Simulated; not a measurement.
## FeS2 (Marcasite): how G0W0 depends on its starting point

How much of the starting functional survives in the G0W0 gap of FeS2 (Marcasite)?

Program: an electronic-structure code. Level of theory: G0W0 on several functionals, plane waves, PAW. Results are calculated unless marked as measured.

Most raw output is cut from this account.

The database entry behind the starting cell differs from later determinations by our own check (an axis about 0.6 % short against later determinations), so it need not match the best structure at ambient conditions.

In doubt: one-shot GW on d or f shells is unsure, so the values of those runs are not to be relied on; masses and optical values from hybrid runs of this build are listed as unsure (step 4), which bears on the screening that GW takes from such a start.

**1. The structure**

The structure is orthorhombic, space group Pnnm (No. 58). Conventional cell: a = 4.440 Å, b = 5.390 Å, c = 3.370 Å, α = 90.00°, β = 90.00°, γ = 90.00°. Fe has 6 S at 2.21 to 2.24 Å nearest. S has 3 Fe at 2.21 to 2.24 Å and 1 S at 2.25 Å nearest. Farther neighbours and most contacts between anions are not listed.

The cell and positions come from the Crystallography Open Database and are kept as given unless a step says otherwise. The default PAW set here is soft_2. Its files were made with PBE.

**2. G0W0 on LDA**

G0W0 replaces the xc potential by the self-energy, built once from these orbitals. Only a window of levels is corrected, while the sums run over the empty bands that the input names.

This step: G0W0 on LDA, plane waves, PAW.

Input file input.yaml:

```yaml
crystal:
  lattice:
    - [4.44, 0.0, 0.0]
    - [0.0, 5.39, 0.0]
    - [0.0, 0.0, 3.37]
  atoms:
    - { symbol: Fe, position: [0.0, 0.0, 0.0] }
    - { symbol: Fe, position: [0.5, 0.5, 0.5] }
    - { symbol: S, position: [0.203, 0.375, 0.0] }
    - { symbol: S, position: [0.297, 0.875, 0.5] }
    - { symbol: S, position: [0.797, 0.625, 0.0] }
    - { symbol: S, position: [0.703, 0.125, 0.5] }
kpoints:
  mp_grid: { grid: [4, 4, 6] }
hamiltonian:
  xc: lda
scf:
  occupations: { method: fixed }
gw:
  n_empty_bands: 638
  ecut_chi: 230.0
  qp_bands: [v2, c2]
  qp_kpoints: band_edges
  screening: { model: contour_deformation }
```

Run with:

```
$ dft run input.yaml --threads 3 --pin off --max-ram 92160MiB --backend cuda --events-out ev --progress --plain --runs-dir out --devices 1 --max-vram 13GiB  # rebuilt from the run's record
```

Elapsed: 2.8 min, on 1 × NVIDIA H100 80GB HBM3 (shared by 6 runs) with 3 threads of AMD EPYC 7R13 (Zen 3), shared host; peak memory 4.1 GiB; 5.4 min of CPU time.

Numbers from this step:

```
bands summed                                 : 666
RPA ε∞ on this mesh (eigenvalues)            : 19.66, 21.36, 22.23
plane waves in the screening matrix          : 631
q-points in the mesh                         : 96
G0W0 gap on the mesh                         : 0.6553 eV
k of the valence top                         : 0, 0, 0.3333
k of the conduction bottom                   : 0, 0, 0
starting gap on the mesh                     : 0.7828 eV
Z at the valence top                         : 0.6429
Z at the conduction bottom                   : 0.7505
least direct G0W0 gap on the computed points : 1.035 eV
```

The gap on the mesh goes from 0.78 eV to 0.66 eV, a correction of −0.13 eV, though a band edge has moved to another state.

**3. G0W0 on PBE**

The same correction from a different start measures what one shot leaves open.

This step: G0W0 on PBE, plane waves, PAW.

Edit input.yaml of step 2 so:

```diff
@@ -15,3 +15,3 @@
 hamiltonian:
-  xc: lda
+  xc: pbe
 scf:
```

The job ended after 3.3 min (1 × NVIDIA H100 80GB HBM3 (shared by 6 runs) with 3 threads; peak memory 4.2 GiB).

This step gave:

```yaml
bands_summed: 666
rpa_eps_infinity_on_this_mesh_eigenvalues: 18.00, 19.92, 20.76
plane_waves_in_the_screening_matrix: 631
q_points_in_the_mesh: 96
g0w0_gap_on_the_mesh: 0.7082 eV
k_of_the_valence_top: 0, 0, 0.3333
k_of_the_conduction_bottom: 0, 0, 0
starting_gap_on_the_mesh: 0.9165 eV
z_at_the_valence_top: 0.6442
z_at_the_conduction_bottom: 0.7524
least_direct_g0w0_gap_on_the_computed_points: 1.056 eV
```

Against the run with 4×4×6 mesh, 638 empty bands, screening to 230 eV on LDA, the gap moves by +0.05 eV, while the start moved by +0.13 eV.

**4. G0W0 on HSE06**

This step: G0W0 on HSE06, plane waves, PAW.

Edit input.yaml of step 3 so:

```diff
@@ -15,3 +15,3 @@
 hamiltonian:
-  xc: pbe
+  xc: hse06
 scf:
```

Run time: 6.2 min. Hardware: 1 × NVIDIA H100 80GB HBM3 (shared by 6 runs) with 3 threads; peak memory 4.4 GiB.

Numbers from this step:

| Item | Value |
| --- | --- |
| bands summed | 666 |
| RPA ε∞ on this mesh (eigenvalues) | 8.084, 9.358, 10.02 |
| plane waves in the screening matrix | 631 |
| G0W0 gap on the mesh | 1.562 eV |
| k of the valence top | 0, 0, 0.1667 |
| k of the conduction bottom | 0, 0.25, 0 |
| starting gap on the mesh | 2.280 eV |
| least direct G0W0 gap on the computed points | 1.600 eV |

Against the run with 4×4×6 mesh, 638 empty bands, screening to 230 eV on PBE, the gap moves by +0.85 eV, while the start moved by +1.36 eV.

**5. The starts together**

All on the 4×4×6 mesh with 638 empty bands and screening to 230 eV. Times are wall times on 1 × NVIDIA H100 80GB HBM3 (shared by 6 runs) with 3 threads of AMD EPYC 7R13 (Zen 3), shared host, good to a factor of about two.

```
start  starting gap (eV)  shift (eV)  G0W0 gap (eV)  RPA ε∞ (harmonic mean)  Z (valence, conduction)     time
  LDA               0.78       −0.13           0.66                   21.03               0.64, 0.75  2.8 min
  PBE               0.92       −0.21           0.71                   19.49               0.64, 0.75  3.3 min
HSE06               2.28       −0.72           1.56                    9.08               0.71, 0.79  6.2 min
```

The parts of the quasiparticle energy at the two band edges (eV; QP = start + Σx + Σc − Vxc):

```
  run               edge  start      Σx     Σc     Vxc     Z     QP
  LDA        valence top  12.37  -34.64   5.78  -29.51  0.64  13.02
  LDA  conduction bottom  13.58  -11.97  -3.91  -15.97  0.75  13.67
  PBE        valence top  12.60  -34.93   6.03  -29.38  0.64  13.08
  PBE  conduction bottom  13.86  -11.95  -3.84  -15.71  0.75  13.79
HSE06        valence top  11.35  -33.39   4.48  -30.01  0.71  12.46
HSE06  conduction bottom  14.01  -12.87  -3.75  -16.63  0.79  14.02
```

For a hybrid start, Vxc holds its share of exact exchange. Where G0W0 reorders the edges (LDA, PBE and HSE06), the two states listed lie further apart at the start than the starting gap.

**6. Summary of results**

* G0W0@LDA: 0.66 eV (start 0.78 eV)
* G0W0@PBE: 0.71 eV (start 0.92 eV)
* G0W0@HSE06: 1.56 eV (start 2.28 eV)
* known limits: not at the basis limit; no spin polarisation; d states lean on the start; coarse k mesh

What this shows: The starting gaps span 1.50 eV and the G0W0 gaps 0.91 eV. Between LDA and HSE06, 0.91 eV of the 1.50 eV survives, 61 %. HSE06 screens less than LDA (ε∞ 9.08 against 21.03). Of the 0.91 eV by which its G0W0 gap is higher, the correlation part gives +1.45 eV, and exchange with the one-particle terms, which follow the orbitals, −0.55 eV. On LDA, PBE and HSE06 the correction is negative: that start lies above its own G0W0 value. The smallest correction, −0.13 eV, is on LDA, the start nearest to reproducing itself. Bands and cutoff are finite, so the gap is not at the basis limit. The miss can reach some tenths of an eV and take either sign; the mesh is an error of its own. The 4×4×6 mesh is coarse for this cell (its supercell is 18 Å along the shortest edge). The RPA ε∞ on it, from the LDA start, is 19.66, 21.36 and 22.23; such meshes misread the long-range screening, most where the gap is narrow. The runs have no spin polarisation. For a closed low-spin shell that is the natural state; where a d or f shell is open it is a constraint, and the gap is then not the crystal's own. With d states at the gap, one-shot GW leans hard on its start.

[Paths, hosts, dates, memory and timing lines, banners, echoed tables and standing remarks are left out of the program output.]

[Logs are printed without paths, hosts, clocks, repeated set-up lines and the standing remarks that a program may print on its own settings, such as how far it seeks lower states.]

[Runs of the session that timed out or met a known fault of the program may be left out.]

[Cells called generated may have been cut or substituted from an entry of the Crystallography Open Database or the Materials Project.]

[Hosts, paths, dates, database ids (printed as entryN), source tags and the programs' standing remarks are cut or masked in the printed files.]
